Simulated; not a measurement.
# Charge state 0 of Nb_Si in SiC (P6_3mc), part 2 of 2

Aim: the structure, spin and electronic states of Nb_Si in SiC (P6_3mc) with charge 0. The model is a cell of 108 host atoms with 1 Si taken out and 1 Nb put in.

Plane-wave PAW DFT, r2SCAN; relaxation and single points of a defect supercell.

So far: Set-up; Relaxation, r2SCAN.

### 2. Relaxation, r2SCAN (continued)

Level of this step: plane-wave PAW DFT, r2SCAN; relaxation of all atoms of a defect supercell; PAW set soft_1.

The steps of the relaxation:

| step | energy less that of the first step (eV) | largest force component (eV/Å) |
| --- | --- | --- |
| 1 | 0.0000 | 6.1943 |
| 2 | -4.4896 | 1.6194 |
| 3 | -5.5228 | 0.2005 |
| 4 | -5.5225 | 0.3411 |
| 5 | -5.5375 | 0.0421 |
| 6 | -5.5377 | 0.0242 |
| 7 | -5.5361 | 0.1157 |
| 8 | -5.5378 | 0.0039 |

Relaxation steps 4, 7 were tried and not accepted.

The atoms that moved most (Å, from the sites as typed, ahead of the random displacement, the mean shift of all atoms taken out):

| atom | dx | dy | dz | length |
| --- | --- | --- | --- | --- |
| C104 | -0.030 | 0.016 | -0.200 | 0.203 |
| C71 | -0.130 | 0.076 | 0.047 | 0.158 |
| C59 | 0.026 | -0.126 | 0.075 | 0.149 |
| C107 | 0.122 | 0.042 | 0.075 | 0.149 |
| Si62 | -0.038 | 0.021 | -0.055 | 0.070 |
| Nb101 | -0.015 | 0.009 | -0.049 | 0.052 |
| Si50 | -0.019 | -0.008 | -0.042 | 0.046 |
| Si98 | -0.003 | 0.019 | -0.041 | 0.046 |

The largest force component ends at 0.0039 eV/Å, within the tolerance of 0.02 eV/Å. The energy fell by 5.54 eV, counted from the randomly displaced start.

Neighbours of Nb101 at the end:

| atom | distance (Å) |
| --- | --- |
| C71 | 2.044 |
| C104 | 2.045 |
| C59 | 2.057 |
| C107 | 2.057 |
| Si98 | 3.086 |
| Si50 | 3.087 |
| Si53 | 3.094 |
| Si5 | 3.094 |
| Si65 | 3.099 |
| Si77 | 3.100 |
| Si62 | 3.103 |
| Si29 | 3.113 |
| Si89 | 3.113 |
| Si63 | 3.141 |

### 3. Levels and charges at this geometry

Defect states can disperse in a cell of this size, so the energy is taken again at a 2×2×2 shifted mesh, on the relaxed structure. This run also reports how far each state near the gap is spread, and the spin density at the nuclei.

The sampling is now a 2×2×2 shifted mesh.

Contents of q0_M1.point/input.yaml:

```yaml
crystal:
  checkpoint: "../q0_M1.relax.run"
  host: checkpoint
basis:
  ecutwfc: 500
  xc_grid: 2
hamiltonian:
  xc: r2scan
  pseudopotentials: { kind: paw, paw: { folder: soft_1 } }
kpoints:
  mp_grid: { grid: [2, 2, 2], shift: [0.5, 0.5, 0.5] }
magnetization:
  spin_polarized: true
  initial_magnetization: 1
  spin_locking: { lock_magnetization: hard }
scf:
  occupations: { method: fermi_dirac, width: 0.01 }
  max_iter: 100
output:
  forces: true
  eigenvalues: true
  charged_corrections:
    epsilon: [7.09, 7.09, 7.35]
    static_epsilon: [10.43, 10.43, 10.95]
    defect_position: [0.666667, 0.666667, 0.499722]
  eigenstates: { localisation: true }
  populations: true
  efg: {}
checkpoint:
  read: "../q0_M1.relax.run"
  write: "../q0_M1.point.run"
  compress: false
  write_wavefunctions: false
  write_every: 100000
```

On the command line:

```bash
$ dft run input.yaml --threads 4 --pin off --max-ram 15073MiB --backend cpu --events-out ev --progress --plain --runs-dir out
```

Numbers of over 12 decimals in the logs are rounded to 6 here.

The log of the run:

```text
[...]
crystal.checkpoint: the structure is that of <dir>, a `relax` run, at its step 8: its result, under r2scan at a charge of 0 e; 108 atoms read, 0 with a starting moment; crystal.structure_sha256 for this input is
Nb: output.efg is read without spin–orbit coupling, which moves field gradients at and beside such atoms by some per cent and up to a factor of two; PAW files take it under magnetization.noncollinear and magnetization.spin_orbit
[...]
Crystal: 108 atoms, lattice volume = 1116.095 Å³
Basis set: ecut = 500 eV, 28399 PW (Γ), exchange–correlation on 144×144×240 points (8 copies of the dense FFT grid, shifted against one another)
Bands: 329, of which v1, the nominal top of the filled ones, is band 221 counted from 1 (220 counted from 0)
Symmetry: 1 space group operations
[...]
k-points: 4 of 8 (time reversal used)
[...]
Stability of the state it starts from, as read at its close in the collinear treatment: not read, because the mixer in use, unlike msr1, does not test its closes by its own steps (another_mixer); its run was given moments
Starting moments: Σ|m| = 1 μB on 108 of 108 sites; this step starts from the density that it was given
[...]
SCF iter  15: F=-52052.994861 eV  HF=-52052.994861 eV  |F-HF|=1.47e-9  |Δ(HF+E_count)|=   3.27e-8  Δρ=5.86e-7 (↑5.86e-7 ↓3.82e-7)  dr2=5.59e-9  dr2_τ=8.62e-11  dr2_m=4.72e-10  M=1.000 μB ∫|m|=1.163 μB  ethr=5.35e-12  ⟨swp⟩=5.5  Hψ=9484  notcnv=0
SCF 1 converged in 15 iterations: F = -52052.994861 eV  dr2 = 5.59e-9
[...]
this state was not tested for a lower state beside it, because the mixer in use, unlike msr1, does not test its closes by its own steps (another_mixer; see scf.mixing.algorithm and scf.lower_state_search)
SCF converged after 15 iterations
Magnetization: 1.0000 μB (221.0000 up, 220.0000 down)
Absolute magnetization: 1.1665 μB (∫|ρ↑−ρ↓|, with the PAW one-centre terms)
[...]
Per-site moments (μB) at R_I (Å): [(1.5203088381673628e-5, 0.776084), (0.000144271, 0.775463), (0.000623868, 0.776359), [... 105 left out ...]
Free energy (F): -52052.994861 eV
[...]
Internal energy: -52052.994859 eV  (E = F + TS)
E sigma→0 (E₀):  -52052.994860 eV
Entropy (-TS):   -0.000003 eV (-0.000 meV/atom)
Fermi energy:    11.676759 (↑ 11.676759, ↓ 10.741062) eV
[...]
--- Forces (eV/Å), atoms counted from 1 ---
  atom   1  Si     0.04087671    -0.02273556     0.03289821
  atom   2  Si    -0.03907795     0.02512270     0.03781304
  [... 2 atoms left out ...]
  atom   5  Si    -0.02419484    -0.10686858    -0.00524889
  [... 23 atoms left out ...]
  atom  29  Si     0.11758097    -0.03248714    -0.03343597
  [... 23 atoms left out ...]
  atom  53  Si     0.06753464     0.08539457     0.01826235
  [... 5 atoms left out ...]
  atom  59  C     -0.30088182    -0.07881917    -0.20282742
  [... 3 atoms left out ...]
  atom  63  Si     0.03584203    -0.02146905     0.01741670
  [... 7 atoms left out ...]
  atom  71  C     -0.12884320     0.08886520    -0.05279949
  [... 17 atoms left out ...]
  atom  89  Si     0.08310829    -0.08919233    -0.01377009
  [... 11 atoms left out ...]
  atom 101  Nb     0.34689768    -0.18337253     0.28757302
  [... 2 atoms left out ...]
  atom 104  C      0.06384346    -0.04977825    -0.09888093
  [... 2 atoms left out ...]
  atom 107  C     -0.12099307     0.31336453    -0.13125092
  [... 1 atom left out ...]
  max |Σ_I F_I| component: 7.07e-2 eV/Å
--- PAW observables at the nuclei: V_zz in 10²¹ V/m², potentials from the cell's mean, atoms counted from 1 ---
  [... 8 lines on atoms farther from the defect left out ...]
  atom   5  Si V_zz =    -0.831947   η = 0.8822   by run symmetry: allowed
            electrostatic potential = -1361.559216 V   contact ρ = 12850.685194 e/Å³   contact ρ_s (e/Å³): all electrons +0.010884, valence +0.010829
  [... 46 lines on atoms farther from the defect left out ...]
  atom  29  Si V_zz =    -0.653647   η = 0.7069   by run symmetry: allowed
[...]
atom  53  Si V_zz =    -0.839279   η = 0.8764   by run symmetry: allowed
[...]
atom  59  C  V_zz =    -1.268203   η = 0.4671   by run symmetry: allowed
[...]
atom  63  Si V_zz =    -0.700361   η = 0.9212   by run symmetry: allowed
[...]
atom  71  C  V_zz =    -1.330709   η = 0.3129   by run symmetry: allowed
[...]
atom  89  Si V_zz =    -0.676181   η = 0.7733   by run symmetry: allowed
[...]
atom 101  Nb V_zz =    +8.215241   η = 0.6781   by run symmetry: allowed
[...]
atom 104  C  V_zz =    -1.488545   η = 0.2928   by run symmetry: allowed
[...]
atom 107  C  V_zz =    -1.262899   η = 0.4684   by run symmetry: allowed
[...]
--- Band table (eV; the first three rows and the last of 8) ---
[...]
[... further k-points left out ...]
--- Löwdin populations: 108 sites ---
  site symbol       q [e]    m [muB]
     0     Si      2.9323     0.0001
     1     Si      2.9355     0.0011
  [... 2 atoms left out ...]
     4     Si      2.9505     0.0035
  [... 23 atoms left out ...]
    28     Si      2.9536     0.0177
  [... 23 atoms left out ...]
    52     Si      2.9505     0.0033
  [... 5 atoms left out ...]
    58      C      4.9260    -0.0146
  [... 3 atoms left out ...]
    62     Si      2.9465     0.0034
  [... 7 atoms left out ...]
    70      C      4.9244    -0.0136
  [... 17 atoms left out ...]
    88     Si      2.9551     0.0194
  [... 11 atoms left out ...]
   100     Nb     12.0891     0.7974
  [... 2 atoms left out ...]
   103      C      4.9332    -0.0042
  [... 2 atoms left out ...]
   106      C      4.9259    -0.0146
  [... 1 atom left out ...]
  spilling = 0.009986 (of n_electrons = 441.000000)
```

The job ended after 12 min (4 threads of Arm Neoverse V1, shared host; peak memory 9.2 GiB; 46 min of CPU time).

In the SCF lines HF is the Harris–Foulkes energy and dr2 the Hartree energy of the density residual, in eV; the loop may stop once dr2 is under the threshold and the program's other checks hold. Hψ counts applications of the Hamiltonian.

Under r2SCAN at a 2×2×2 shifted mesh the largest force component on this structure is 0.35 eV/Å, so it isn't at rest in these settings.

States next to the filling edge at the first k-point, on the run's own zero (eigenstates.tsv). The participation number counts the atoms that a state is spread over, of 108; bands count from 0.

| spin | band | energy (eV) | occupation | participation | largest share on | share |
| --- | --- | --- | --- | --- | --- | --- |
| down | 214 | 8.925 | 1.00 | 34.3 | C71 | 0.10 |
| down | 215 | 8.973 | 1.00 | 61.6 | C104 | 0.04 |
| down | 216 | 9.082 | 1.00 | 76.0 | Nb101 | 0.03 |
| down | 217 | 9.112 | 1.00 | 59.3 | C104 | 0.05 |
| down | 218 | 9.157 | 1.00 | 74.9 | C55 | 0.02 |
| down | 219 | 9.286 | 1.00 | 80.2 | C58 | 0.02 |
| down | 220 | 12.231 | 0.00 | 55.3 | Nb101 | 0.08 |
| down | 221 | 12.312 | 0.00 | 67.8 | Nb101 | 0.08 |
| down | 222 | 12.437 | 0.00 | 9.7 | Nb101 | 0.31 |
| down | 223 | 12.540 | 0.00 | 35.1 | Nb101 | 0.14 |
| down | 224 | 12.762 | 0.00 | 42.1 | Nb101 | 0.12 |
| up | 215 | 8.967 | 1.00 | 62.7 | C104 | 0.04 |
| up | 216 | 9.069 | 1.00 | 78.5 | Nb101 | 0.02 |
| up | 217 | 9.102 | 1.00 | 64.9 | C104 | 0.04 |
| up | 218 | 9.150 | 1.00 | 74.9 | C103 | 0.02 |
| up | 219 | 9.279 | 1.00 | 80.5 | C58 | 0.02 |
| up | 220 | 11.554 | 1.00 | 3.6 | Nb101 | 0.52 |
| up | 221 | 12.146 | 0.00 | 4.8 | Nb101 | 0.44 |
| up | 222 | 12.176 | 0.00 | 40.5 | Nb101 | 0.12 |
| up | 223 | 12.316 | 0.00 | 52.1 | Nb101 | 0.10 |
| up | 224 | 12.671 | 0.00 | 65.6 | Nb101 | 0.08 |
| up | 225 | 12.697 | 0.00 | 57.5 | Nb101 | 0.09 |

Under r2SCAN at the first k-point of a 2×2×2 shifted mesh, the highest filled state is spin up, spread over 4 of 108 atoms, and the lowest empty one, 0.59 eV above it, is spin up, spread over 5 of 108 atoms.

Löwdin populations of the atoms near the centre, and their excess over far atoms of the same element, which can also hold differences between inequivalent host sites (the log counts sites from 0):

| atom | distance from the centre (Å) | electrons | excess |
| --- | --- | --- | --- |
| Nb101 | 0.05 | 12.089 | - |
| C107 | 2.03 | 4.926 | -0.052 |
| C59 | 2.03 | 4.926 | -0.052 |
| C71 | 2.04 | 4.924 | -0.054 |
| C104 | 2.09 | 4.933 | -0.045 |
| Si5 | 3.09 | 2.951 | 0.010 |
| Si53 | 3.09 | 2.950 | 0.009 |
| Si29 | 3.10 | 2.954 | 0.013 |

The largest moments in the atoms' spheres: Nb101 0.37, Si77 0.01, Si89 0.01, Si99 0.01, Si65 0.01, C59 -0.01 μB.

Contact couplings A = (2/3) μ0 ge μB gN μN ρs / (2S h), for each element's most abundant magnetic isotope:

| atom | isotope | distance from the centre (Å) | contact spin density (e/Å³) | A (MHz) |
| --- | --- | --- | --- | --- |
| Nb101 | 93Nb | 0.05 | -1.37 | -222.1 |
| Si99 | 29Si | 3.13 | 0.344 | -45.2 |
| Si89 | 29Si | 3.10 | 0.320 | -42.1 |
| Si77 | 29Si | 3.11 | 0.301 | -39.7 |
| Si51 | 29Si | 3.13 | 0.289 | -38.0 |
| Si29 | 29Si | 3.10 | 0.279 | -36.8 |
| Si65 | 29Si | 3.11 | 0.257 | -33.9 |
| C106 | 13C | 4.78 | 0.0708 | 11.8 |
| Si98 | 29Si | 3.12 | 0.0863 | -11.4 |
| Si50 | 29Si | 3.12 | 0.0824 | -10.8 |

From the caveats of place-levels on the r2SCAN run of this state at a 2×2×2 shifted mesh, each cut to its opening words:

- charge 0 (1 μB): flagged: stability check not made

### 4. What came out

```
charge                                                                 : 0
total moment                                                           : 1.00 μB, locked in the input
energy gained in the first finished relaxation of this state as set up : 5.54 eV, from the randomly displaced start
largest displacement from the ideal sites                              : 0.20 Å
neighbours of Nb101                                                    : C 2.04, C 2.04, C 2.06, C 2.06, Si 3.09, Si 3.09, Si 3.09, Si 3.09, Si 3.10, Si 3.10, Si 3.10, Si 3.11, Si 3.11, Si 3.14 Å
move of Nb101 off its site                                             : 0.05 Å
highest filled state at the first k-point                              : spin up, spread over 4 of 108 atoms
lowest empty state at the first k-point                                : 0.59 eV above it, spin up, spread over 5 of 108 atoms
```

At charge 0 the cell relaxes by 5.54 eV from its start (a figure that depends in part on that start) in its first finished relaxation; after the last one (r2SCAN) atoms stand up to 0.20 Å from the ideal sites; at the first k-point the highest filled state is spread over 4 of 108 atoms and the lowest empty one lies 0.59 eV above it. place-levels (r2SCAN) holds charge 0 at 1 μB, and puts (+1/0) at 1.84 eV and (0/−1) at 2.37 eV (with band filling) above the valence top, with a gap of 2.37 eV. The energy fell by 5.538 eV from the randomly displaced start; against the sites as typed, C104 ends farthest off, by 0.20 Å, once the mean shift is taken out. Limits: r2SCAN makes the gap too small and tends to spread out bound carriers; force components of up to 0.35 eV/Å remain in a run at the final settings.

[Logs are printed without paths, hosts, clocks, repeated set-up lines and the standing remarks that a program may print on its own settings, such as how far it seeks lower states.]

[Hosts, paths, dates, database ids (printed as entryN), source tags and the programs' standing remarks are cut or masked in the printed files.]

[A defect's name tells the site on which it was built; relaxed atoms can leave that site.]

[For some hosts the program warned that the k-mesh of the response run may be too coarse for force constants and the static dielectric constant; such warnings are not shown here.]
